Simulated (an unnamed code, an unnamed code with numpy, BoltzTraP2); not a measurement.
# AgBr: band edges, effective masses and transport, part 3 of 3

How do electrons and holes move in AgBr? Find the band edges, their curvature and the transport coefficients against doping.

unnamed code; DFT PBEsol+D3(BJ), scalar-relativistic, plane waves, PAW.

So far, gap on the ground-state mesh (eV): step 2 (a first look on a coarse mesh) 0.393; step 3 (rough relaxation) 0.529; step 4 (relaxation) 0.518; step 5 (tight relaxation) 0.518; step 9 (curvature at the band edges) 0.518.

The database entry behind the starting cell lists a pressure of 9.0 GPa, so it need not match the best structure at ambient conditions.

### Step 10. Transport from the interpolated bands

Boltzmann transport with one relaxation time: doping only moves the chemical potential, and τ drops out of the Seebeck and Hall coefficients.

This step: DFT PBEsol+D3(BJ), scalar-relativistic, plane waves, PAW (unnamed code with numpy post-processing).

This step gave:

```
hole density-of-states mass at 300 K     : 2.72 m_e, all valleys
electron density-of-states mass at 300 K : 0.193 m_e, all valleys; rough where light
gap used                                 : 0.5177 eV
```

Rigid bands, constant relaxation time; rows that the mesh does not resolve are left out. Transport, by row:

```tsv
T (K)	doping (cm^-3, + holes)	mu - E_VBM (eV)	S x (uV/K)	S y (uV/K)	S z (uV/K)	sigma/tau x (1/(Ω m s))	sigma/tau y (1/(Ω m s))	sigma/tau z (1/(Ω m s))	kappa_e/tau x (W/(m K s))	kappa_e/tau y (W/(m K s))	kappa_e/tau z (W/(m K s))	S² sigma/tau x (W/(m K² s))	S² sigma/tau y (W/(m K² s))	S² sigma/tau z (W/(m K² s))	R_H, B along z (cm³/C)	Lorenz number (1e-8 V²/K²)	conductivity mass (m_e)	minority/majority carriers	mean S with tau ~ 1/DOS (uV/K)
300	-1.00e21	1.821	-7.5	-7.1	-24.3	8.44e19	7.53e19	7.26e19	5.98e14	5.38e14	5.35e14	4.75e9	3.76e9	4.27e10	-0.00595	2.4	0.364	2.90e-32	26.6
300	-3.00e20	1.213	-13.8	-6.1	-12.7	3.16e19	3.22e19	2.69e19	2.39e14	2.30e14	2.10e14	5.99e9	1.19e9	4.31e9	-0.0207	2.49	0.279	1.60e-21	-5.8
300	1.00e17	0.1817	889.1	910	916.2	3.60e15	3.44e15	3.02e15	2.42e10	2.26e10	1.53e10	2.85e9	2.85e9	2.54e9	47.7	2.06	0.84	4.80e-5	724.5
300	1.00e18	0.1221	691.2	712.2	718.3	3.60e16	3.44e16	3.02e16	2.31e11	2.15e11	1.44e11	1.72e10	1.75e10	1.56e10	4.78	1.95	0.84	4.80e-7	561.2
300	3.00e18	0.0937	596.9	617.7	623.6	1.08e17	1.03e17	9.07e16	6.92e11	6.43e11	4.32e11	3.85e10	3.94e10	3.53e10	1.59	1.95	0.84	5.30e-8	467.5
300	1.00e19	0.0623	494.2	514.6	519.8	3.59e17	3.44e17	3.03e17	2.29e12	2.13e12	1.44e12	8.76e10	9.12e10	8.18e10	0.477	1.94	0.841	4.70e-9	366.1
300	3.00e19	0.0332	402.3	421.6	424.9	1.07e18	1.03e18	9.14e17	6.73e12	6.32e12	4.33e12	1.73e11	1.83e11	1.65e11	0.158	1.92	0.842	5.10e-10	278
300	1.00e20	-1.00e-4	306.2	322.5	321.1	3.48e18	3.43e18	3.08e18	2.12e13	2.04e13	1.46e13	3.26e11	3.57e11	3.18e11	0.0468	1.87	0.846	4.20e-11	194.1
300	3.00e20	-0.0338	224.6	236.2	227.6	1.00e19	1.02e19	9.30e18	5.82e13	5.82e13	4.41e13	5.06e11	5.71e11	4.82e11	0.0153	1.81	0.857	3.80e-12	139.6
300	1.00e21	-0.0807	140.7	146.5	131.3	3.13e19	3.36e19	2.94e19	1.79e14	1.89e14	1.48e14	6.19e11	7.21e11	5.07e11	0.00451	1.82	0.897	1.90e-13	97.8
600	-3.00e20	1.21	-31.6	-28.4	-31.8	3.20e19	3.18e19	2.77e19	4.63e14	4.55e14	4.04e14	3.20e10	2.56e10	2.79e10	-0.0207	2.41	0.277	1.30e-10	-12.2
600	-1.00e20	0.8776	-59.2	-56.5	-58	1.22e19	1.28e19	1.06e19	1.69e14	1.75e14	1.48e14	4.26e10	4.09e10	3.58e10	-0.0624	2.3	0.237	2.40e-7	-31
600	-3.00e18	0.4899	-276.5	-274	-274.4	4.18e17	4.65e17	3.79e17	6.22e12	6.76e12	5.52e12	3.19e10	3.49e10	2.86e10	-2.04	2.44	0.204	0.014	-224.9
600	-1.00e18	0.4333	-330.5	-328.8	-329.7	1.59e17	1.77e17	1.45e17	5.90e12	6.39e12	5.14e12	1.74e10	1.92e10	1.57e10	-5.26	6.04	-	0.12	-307.4
600	-1.00e17	0.3831	-250.7	-252.6	-256.8	7.16e16	7.94e16	6.48e16	1.02e13	1.11e13	8.85e12	4.50e9	5.07e9	4.27e9	-10.1	23.3	-	0.78	-388.1
600	1.00e17	0.3698	-173.2	-176.7	-182.8	6.11e16	6.75e16	5.51e16	1.18e13	1.28e13	1.02e13	1.83e9	2.11e9	1.84e9	-10.6	31.6	-	0.78	-408.4
600	1.00e18	0.3214	309.3	305.6	291.8	5.33e16	5.79e16	4.72e16	1.34e13	1.48e13	1.18e13	5.10e9	5.40e9	4.02e9	-4.23	42.1	-	0.12	-475.3
600	3.00e18	0.2704	602.7	606.8	591.9	9.94e16	1.07e17	8.70e16	7.90e12	8.79e12	6.95e12	3.61e10	3.93e10	3.05e10	0.654	13.4	0.88	0.017	-459.5
600	1.00e19	0.2088	586.4	593.1	578.5	3.05e17	3.26e17	2.66e17	5.21e12	5.66e12	4.31e12	1.05e11	1.15e11	8.91e10	0.432	2.82	0.943	0.0016	-28.2
600	3.00e19	0.1517	500.6	507.4	492.8	9.07e17	9.71e17	7.91e17	9.54e12	1.01e13	7.46e12	2.27e11	2.50e11	1.92e11	0.152	1.7	0.95	1.70e-4	327.3
600	1.00e20	0.0882	398.7	405.2	390.3	3.01e18	3.23e18	2.63e18	2.94e13	3.12e13	2.29e13	4.78e11	5.30e11	4.00e11	0.0459	1.57	0.954	1.50e-5	321.3
600	3.00e20	0.0279	306.2	311.9	296.5	8.92e18	9.64e18	7.79e18	8.68e13	9.29e13	6.85e13	8.37e11	9.38e11	6.85e11	0.0153	1.57	0.962	1.60e-6	245.5
600	1.00e21	-0.0464	208.1	211.9	196	2.88e19	3.17e19	2.48e19	2.86e14	3.12e14	2.33e14	1.25e12	1.42e12	9.54e11	0.00456	1.62	0.991	1.10e-7	165.3
900	-3.00e20	1.202	-47.1	-43.3	-47.5	3.18e19	3.14e19	2.76e19	6.71e14	6.58e14	5.84e14	7.06e10	5.90e10	6.21e10	-0.0207	2.34	0.279	7.80e-7	-18
900	-1.00e20	0.8657	-86.7	-82.6	-85.5	1.20e19	1.26e19	1.05e19	2.39e14	2.46e14	2.09e14	9.04e10	8.57e10	7.66e10	-0.0625	2.2	0.241	1.80e-4	-48.2
900	-3.00e19	0.6539	-153.4	-149.3	-151.2	3.89e18	4.20e18	3.46e18	7.94e13	8.40e13	6.96e13	9.16e10	9.36e10	7.90e10	-0.206	2.24	0.222	0.009	-112
900	-1.00e19	0.5386	-205.2	-201	-204.4	1.51e18	1.64e18	1.34e18	5.87e13	6.37e13	4.98e13	6.34e10	6.64e10	5.62e10	-0.533	4.26	-	0.11	-182.4
900	-3.00e18	0.475	-188.4	-183.7	-192.7	8.35e17	9.15e17	7.45e17	8.05e13	8.83e13	6.71e13	2.97e10	3.09e10	2.77e10	-0.888	10.5	-	0.48	-234.1
900	-1.00e18	0.4547	-156.8	-151.7	-164.4	7.03e17	7.71e17	6.25e17	9.28e13	1.02e14	7.73e13	1.73e10	1.78e10	1.69e10	-0.99	14.4	-	0.78	-252
900	-1.00e17	0.4455	-135.9	-130.7	-145.3	6.56e17	7.20e17	5.82e17	9.87e13	1.09e14	8.23e13	1.21e10	1.23e10	1.23e10	-1.02	16.4	-	0.98	-260.2
900	1.00e17	0.4435	-130.6	-125.4	-140.5	6.46e17	7.09e17	5.73e17	1.00e14	1.10e14	8.34e13	1.10e10	1.12e10	1.13e10	-1.02	16.9	-	0.98	-262
900	1.00e18	0.4345	-104.6	-99.2	-116.3	6.08e17	6.67e17	5.38e17	1.06e14	1.16e14	8.83e13	6.64e9	6.56e9	7.28e9	-1.04	19	-	0.78	-270.2
900	3.00e18	0.4156	-33.8	-28.1	-49.9	5.47e17	6.01e17	4.82e17	1.17e14	1.29e14	9.81e13	6.25e8	4.75e8	1.20e9	-0.998	23.4	-	0.49	-287.4
900	1.00e19	0.3634	230.2	235.8	207.8	5.24e17	5.76e17	4.51e17	1.24e14	1.37e14	1.06e14	2.77e10	3.20e10	1.95e10	-0.473	26.4	-	0.13	-331.8
900	3.00e19	0.2875	458.6	462.5	444.3	9.26e17	1.02e18	7.80e17	8.00e13	8.80e13	6.92e13	1.95e11	2.18e11	1.54e11	0.0477	9.66	0.948	0.019	-349.7
900	1.00e20	0.1944	435	438.1	425.2	2.79e18	3.08e18	2.34e18	5.99e13	6.58e13	5.03e13	5.29e11	5.92e11	4.22e11	0.0419	2.38	1.03	0.0018	-79.4
900	3.00e20	0.1063	349.1	351.9	339.6	8.25e18	9.13e18	6.88e18	1.19e14	1.31e14	9.80e13	1.01e12	1.13e12	7.94e11	0.015	1.59	1.05	1.90e-4	208.8
900	1.00e21	0.0025	248.7	250.7	239.3	2.69e19	3.00e19	2.22e19	3.75e14	4.17e14	3.10e14	1.67e12	1.89e12	1.27e12	0.0045	1.55	1.07	1.50e-5	204.5
```

Mean of the diagonal. Seebeck coefficient against p-type doping:

```tsv
p-type doping (cm^-3)	300 K (μV/K)	600 K (μV/K)	900 K (μV/K)
1.0e17	905	-178	-132
1.0e18	707	302	-107
3.0e18	613	600	-37.3
1.0e19	510	586	225
3.0e19	416	500	455
1.0e20	317	398	433
3.0e20	230	305	347
1.0e21	140	205	246
```

Density of states against energy, zero at the valence-band maximum; read off at these points:

energy (eV), density of states (states/eV/cell) and a bar:
```
    -1.50       3.90 ############################
    -1.46       4.15 ##############################
    -1.40       3.79 ###########################
    -1.30       4.08 ##############################
    -1.20       3.70 ###########################
    -1.10       3.70 ###########################
    -1.00       3.49 #########################
    -0.90       3.46 #########################
    -0.80       3.91 ############################
    -0.74       4.03 #############################
    -0.70       3.90 ############################
    -0.60       3.76 ###########################
    -0.50       3.79 ###########################
    -0.40       3.67 ###########################
    -0.30       3.60 ##########################
    -0.24       3.69 ###########################
    -0.20       3.45 #########################
    -0.10       2.51 ##################
     0.00       0.02 
     0.10       0.00 
     0.20       0.00 
     0.30       0.00 
     0.40       0.00 
     0.50       0.00 
     0.60       0.02 
     0.70       0.03 
     0.80       0.03 
     0.90       0.05 
     1.00       0.03 
     1.10       0.06 
     1.20       0.09 #
     1.30       0.11 #
     1.40       0.08 #
     1.50       0.08 #
     1.60       0.07 
     1.70       0.11 #
     1.80       0.13 #
     1.90       0.23 ##
     2.00       0.28 ##
```

The hot, lightly doped rows show conduction by both carriers. Its onset is set by the gap, which a semilocal level does not get right.

Settings: bands on 12×12×8 points, 1978 star functions (5 a point), sums on 60×60×42; no shift of the gap.

The thermal density-of-states mass of electrons, 0.19 mₑ, agrees with 0.19 mₑ from the curvature and the valley count.

### Step 11. BoltzTraP2

BoltzTraP2 reads the same dense bands, as an independent check.

This step: DFT PBEsol+D3(BJ), scalar-relativistic, plane waves, PAW; rigid bands, constant relaxation time (BoltzTraP2 26.3.1).

Launch:

```bash
btp2 -vv -n 2 interpolate -m 10 -e -0.1 -E 0.1 boltztrap.boltztrap
btp2 -vv -n 2 integrate interpolation.bt2 200:900:200
```

Numbers of over 12 decimals in the logs are rounded to 6 here.

The program printed:

```text
[... loader messages cut ...]
INFO    │ successfully loaded a VASP calculation
INFO    │ Fermi energy: 0.368770
INFO    │ Number of independent second-order linear response tensors: 4
INFO    │ Nvalence (before BANDANA) = 52.0
INFO    │ BANDANA output
INFO    │ 20 0.259458 0.279045 True
INFO    │ 21 0.262573 0.282028 True
INFO    │ 22 0.272410 0.347064 True
INFO    │ 23 0.275975 0.350783 True
INFO    │ 24 0.294434 0.356031 True
INFO    │ 25 0.304968 0.359257 True
INFO    │ 26 0.378282 0.520414 True
INFO    │ 27 0.426534 0.557282 True
INFO    │ Nvalence (after BANDANA chops off low and high lying bands) = 12.0
INFO    │ there are 350 irreducible k points in the input
INFO    │ 3500 irreducible k points have been requested
INFO    │ 4 unique rotations
INFO    │ 14000 total k points in the sphere
INFO    │ 3661 irreducible k points have been generated
INFO    │ the interpolation took 0.323 s
INFO    │ about to save the results to <dir>
INFO    │ saving the results took 0.0916 s
INFO    │ successfully loaded a BT2 calculation
INFO    │ Fermi energy: 0.368770
INFO    │ sucessfully loaded interpolation.bt2
INFO    │ rebuilding the bands took 0.315 s
INFO    │ computing the DOS took 0.101 s
INFO    │ smoothing the DOS took 0.000677 s
INFO    │ Temperatures: [200. 400. 600. 800.]
INFO    │ Fermi level from DFT: 0.368770
INFO    │ Refined Fermi level: 0.368683
INFO    │ Intrinsic chemical potential for each T: [0.36868341 0.36868341 0.37308533 0.37474145]
INFO    │ Chemical potentials: [0.28240097 0.2827176  0.28303424 0.28335087 0.2836675  0.28398413
INFO    │  ...
INFO    │ computing the FD moments took 0.318 s
INFO    │ trace output file: interpolation.trace
INFO    │ conductivity/seebeck output file: interpolation.condtens
INFO    │ Hall coefficient output file: interpolation.halltens
INFO    │ JSON output file: interpolation.btj
```

The job ended after 4.6 s (2 threads of Intel Xeon Platinum 8488C (Sapphire Rapids), shared host; peak memory 0.76 GiB; 5 s of CPU time).

Resolved: 1.6 or more steps of the interpolation mesh to the thermal or Fermi wavevector, and some 400 points in the thermal shell; interpolated between the rows of .condtens and .halltens to the stated doping. Transport, by row, the first 40 of 48 rows:

```tsv
T (K)	doping (cm^-3, + holes)	mu - E_VBM (eV)	S x (uV/K)	S y (uV/K)	S z (uV/K)	sigma/tau x (1/(Ω m s))	sigma/tau y (1/(Ω m s))	sigma/tau z (1/(Ω m s))	kappa_e/tau x (W/(m K s))	kappa_e/tau y (W/(m K s))	kappa_e/tau z (W/(m K s))	R_H xyz, B along z (cm³/C)	resolved by the mesh
200	-1.00e21	1.817	36.9	31.6	11.6	9.14e19	8.32e19	7.13e19	4.47e14	3.90e14	3.07e14	-0.00553	no
200	-3.00e20	1.21	35.2	3.2	25.3	3.44e19	3.32e19	3.10e19	1.46e14	1.53e14	9.80e13	-0.0219	no
200	-1.00e20	0.8896	-39.8	-27.2	7.8	1.51e19	1.31e19	1.56e19	5.17e13	5.26e13	4.21e13	-0.061	no
200	-3.00e19	0.6997	-87.2	-133.8	-65.1	4.07e18	3.16e18	4.35e18	1.90e13	1.90e13	1.56e13	-0.299	no
200	-1.00e19	0.6001	-72	-61	-73.4	1.54e18	2.02e18	1.28e18	4.89e12	5.22e12	4.92e12	-0.478	no
200	-1.00e18	0.5212	-268.5	-317.4	-220.9	1.35e17	1.28e17	1.55e17	3.67e11	2.88e11	4.57e11	-8.04	no
200	1.00e18	0.0624	588.3	641.5	674.8	4.24e16	3.35e16	2.83e16	2.51e11	1.85e11	1.17e11	5.47	no
200	1.00e19	0.0221	398.7	447	475.8	4.13e17	3.35e17	2.88e17	2.40e12	1.81e12	1.18e12	0.538	no
200	3.00e19	0.0018	318.9	359.5	380.4	1.19e18	1.01e18	8.92e17	6.59e12	5.19e12	3.58e12	0.174	no
200	1.00e20	-0.0226	243.9	271.4	276.8	3.71e18	3.41e18	3.16e18	1.82e13	1.54e13	1.22e13	0.0484	no
200	3.00e20	-0.0488	179.3	192	189.6	1.05e19	1.05e19	9.79e18	4.45e13	4.16e13	3.63e13	0.0147	no
200	1.00e21	-0.0878	104.9	108	102.1	3.23e19	3.43e19	3.16e19	1.32e14	1.41e14	1.13e14	0.00466	no
400	-1.00e21	1.813	3.2	3.2	4.8	9.16e19	8.15e19	6.94e19	7.66e14	6.86e14	7.26e14	-0.0057	no
400	-3.00e20	1.212	-8.8	-25.5	3.6	3.30e19	3.24e19	2.66e19	3.13e14	3.02e14	2.66e14	-0.0213	no
400	-1.00e20	0.8852	-57.3	-55.6	-28.2	1.30e19	1.24e19	1.20e19	1.05e14	1.23e14	8.90e13	-0.065	no
400	-3.00e19	0.6885	-93.4	-106.6	-76.8	4.05e18	4.09e18	3.73e18	3.30e13	3.76e13	2.94e13	-0.223	no
400	-1.00e19	0.5893	-135.4	-120	-140.4	1.35e18	1.59e18	1.22e18	1.16e13	1.28e13	1.03e13	-0.603	no
400	-1.00e18	0.4803	-324.1	-328.5	-311.4	1.40e17	1.60e17	1.33e17	9.54e11	8.81e11	1.01e12	-6.17	no
400	1.00e18	0.1874	738.3	752.9	743.7	3.32e16	3.36e16	2.92e16	2.87e11	2.84e11	2.10e11	4.75	yes
400	1.00e19	0.1078	542.3	556.8	547.3	3.31e17	3.35e17	2.92e17	2.46e12	2.38e12	1.72e12	0.478	yes
400	3.00e19	0.0695	448.8	462.6	452.8	9.90e17	1.00e18	8.76e17	7.31e12	7.10e12	5.16e12	0.159	yes
400	1.00e20	0.0263	348.3	360.3	349.3	3.26e18	3.35e18	2.92e18	2.37e13	2.35e13	1.72e13	0.0474	yes
400	3.00e20	-0.0159	260.1	268.9	255.9	9.58e18	1.00e19	8.70e18	6.80e13	6.97e13	5.18e13	0.0156	yes
400	1.00e21	-0.0715	168.2	173.1	156.5	3.04e19	3.29e19	2.76e19	2.17e14	2.33e14	1.75e14	0.00472	no
600	-1.00e21	1.805	-16.9	-15.2	-10.6	8.68e19	7.75e19	7.11e19	1.16e15	1.06e15	1.14e15	-0.00595	no
600	-3.00e20	1.209	-28.1	-34.1	-22.9	3.26e19	3.20e19	2.69e19	4.53e14	4.42e14	4.21e14	-0.0209	no
600	-1.00e20	0.8787	-66.2	-64.7	-55.2	1.25e19	1.26e19	1.10e19	1.60e14	1.78e14	1.41e14	-0.0634	no
600	-3.00e19	0.6771	-116.4	-119.2	-109.8	3.95e18	4.23e18	3.52e18	4.85e13	5.18e13	4.44e13	-0.212	no
600	-1.00e19	0.5699	-186.4	-178.1	-184.2	1.33e18	1.49e18	1.21e18	1.66e13	1.89e13	1.46e13	-0.627	no
600	-1.00e18	0.433	-330.7	-327.6	-327.1	1.58e17	1.79e17	1.46e17	5.86e12	6.28e12	5.14e12	-5.19	no
600	1.00e18	0.3213	311.1	302.3	288	5.32e16	5.80e16	4.74e16	1.33e13	1.49e13	1.18e13	-4.19	yes
600	1.00e19	0.2087	586.7	593.5	578.5	3.05e17	3.25e17	2.65e17	5.19e12	5.66e12	4.31e12	0.447	yes
600	3.00e19	0.1516	500.9	507.9	492.9	9.06e17	9.68e17	7.89e17	9.51e12	1.01e13	7.45e12	0.157	yes
600	1.00e20	0.0881	399	405.6	390.4	3.00e18	3.22e18	2.62e18	2.92e13	3.10e13	2.28e13	0.0475	yes
600	3.00e20	0.0278	306.5	312.2	296.7	8.91e18	9.62e18	7.76e18	8.63e13	9.24e13	6.82e13	0.0158	yes
600	1.00e21	-0.0465	208.2	212.1	196.1	2.88e19	3.16e19	2.48e19	2.85e14	3.11e14	2.32e14	0.00475	yes
800	-1.00e21	1.795	-28.7	-26.8	-24.8	8.39e19	7.53e19	7.21e19	1.61e15	1.49e15	1.53e15	-0.00607	yes
800	-3.00e20	1.205	-40.7	-41.1	-39.6	3.22e19	3.16e19	2.72e19	5.96e14	5.82e14	5.43e14	-0.0208	no
800	-1.00e20	0.8707	-80.1	-77.3	-76.1	1.22e19	1.26e19	1.06e19	2.11e14	2.23e14	1.87e14	-0.0627	no
800	-3.00e19	0.6622	-143.1	-141.1	-139.7	3.88e18	4.19e18	3.44e18	6.57e13	6.91e13	5.89e13	-0.209	no
```

Where its mesh resolves the carriers it lies within 2 µV/K of the own sums, in the mean over directions.

### Step 12. Transport again, with the gap or the interpolation changed

Another number of star functions tests whether the interpolation has settled.

This step: DFT PBEsol+D3(BJ), scalar-relativistic, plane waves, PAW (unnamed code with numpy post-processing).

This step gave:

```yaml
hole_density_of_states_mass_at_300_k: 2.7 m_e, all valleys
electron_density_of_states_mass_at_300_k: 0.189 m_e, all valleys; rough where light
```

Mean of the diagonal. The Seebeck coefficient by n-type doping:

```tsv
n-type doping (cm^-3)	300 K (μV/K)	600 K (μV/K)	900 K (μV/K)
1.0e17	-476	-255	-138
1.0e18	-281	-330	-158
3.0e18	-194	-275	-189
1.0e19	-	-185	-204
3.0e19	-60.5	-113	-152
1.0e20	-29.7	-58.2	-85
3.0e20	-16.4	-30.8	-46
1.0e21	-8.9	-	-
```

Mean of the diagonal. Table of Seebeck coefficient by p-type doping:

```tsv
p-type doping (cm^-3)	300 K (μV/K)	600 K (μV/K)	900 K (μV/K)
1.0e17	906	-179	-133
1.0e18	708	303	-107
3.0e18	613	601	-37.7
1.0e19	510	586	225
3.0e19	417	500	456
1.0e20	317	398	433
3.0e20	230	305	347
1.0e21	140	206	246
```

The hot, lightly doped rows show conduction by both carriers. Its onset is set by the gap, which a semilocal level does not get right.

Settings: bands on 12×12×8 points, 4654 star functions (12 a point), sums on 81×81×60; no shift of the gap.

For p-type 1e18 cm⁻³ at 900 K the Seebeck coefficient goes from -107 to -107 µV/K.

### Step 13. Another input tried, k-mesh 10×10×8

In this try the input is made faulty on purpose, to show what that does.

An input tried on the way.

This step: DFT PBEsol+D3(BJ), scalar-relativistic, plane waves, PAW (unnamed code).

input.yaml reads:

```yaml
crystal:
  lattice:
    - [3.9483504683, 0.0, -0.0855959333]
    - [0.0, 3.9214052361, 0.0]
    - [-0.8239959836, 0.0, 5.4611429104]
  atoms:
    - { symbol: Ag, position: [0.1486847856, 0.25, 0.1912493743] }
    - { symbol: Ag, position: [0.8513152144, 0.75, 0.8087506257] }
    - { symbol: Br, position: [0.3153138483, 0.25, 0.723148496] }
    - { symbol: Br, position: [0.6846861517, 0.75, 0.276851504] }
kpoints:
  mp_grid: { grid: [10, 10, 8] }
hamiltonian:
  xc: pbesol
  dispersion: d3bj
scf:
  occupations: { method: fixed }
output:
  forces: true
  stress: true
  eigenvalues: true
  eigenstates: { kpoints: [[0, 0, 0]], nscf_kmesh: { grid: [4, 4, 4] } }
```

Launch:

```bash
dft run input.yaml --threads 2 --pin off --max-ram 5120MiB --backend cpu --events-out ev --progress --plain --runs-dir out
```

The program printed:

```text
Error: inconsistent input (output.eigenstates.nscf_kmesh, output.eigenstates.kpoints): are both given — the table is made on a mesh or at listed k-points; remove one
```

It took 0.1 s on 2 threads; peak memory 0.093 GiB.

The program refused the input before any cycle.

The program's message: “Error: inconsistent input (output.eigenstates.nscf_kmesh, output.eigenstates.kpoints): are both given — the table is made on a mesh or at listed k-points; remove one”

The fault put into the input: a mesh and a list of points at once; the table takes one of them.

### Step 14. Results

```yaml
gap: 0.518 eV, indirect
valence_band_maximum: A
conduction_band_minimum: Γ
electron_masses_m: 0.164, 0.168, 0.251
hole_masses_m: 0.284, 0.452, 14.6
seebeck_coefficient_at_300_k_p_type_1e19_cm_minus3_x_y_z: 494, 515, 520 µV/K
```

**Reading.** AgBr has an indirect gap of 0.52 eV at this level, from A to Γ, with conductivity masses of 0.19 mₑ (from the curvature) for electrons and 0.52 mₑ for holes. The conduction valley is anisotropic: its heaviest mass is 1.5 times its lightest. At low doping and high temperature, carriers excited across this gap cut the Seebeck coefficient and raise the Lorenz number. BoltzTraP2 and the finer own interpolation differ by 0 µV/K in the median over 6 shared points, 2 at most. Between 1e17 and 1e18 cm⁻³ the Seebeck coefficient of holes falls by 198 µV/K, the (k/e) ln 10 = 198 µV/K a decade of a non-degenerate gas. Semilocal functionals usually give gaps that are too small, and light masses that are too light along with them. Spin–orbit coupling is left out, which can shift and split bands of the heavier elements.

[Launcher and loader lines and one remark on files are left out of these logs.]

[Logs are printed without paths, hosts, clocks, repeated set-up lines and the standing remarks that a program may print on its own settings, such as how far it seeks lower states.]

[Hosts, paths, dates, database ids (printed as entryN), source tags and the programs' standing remarks are cut or masked in the printed files.]
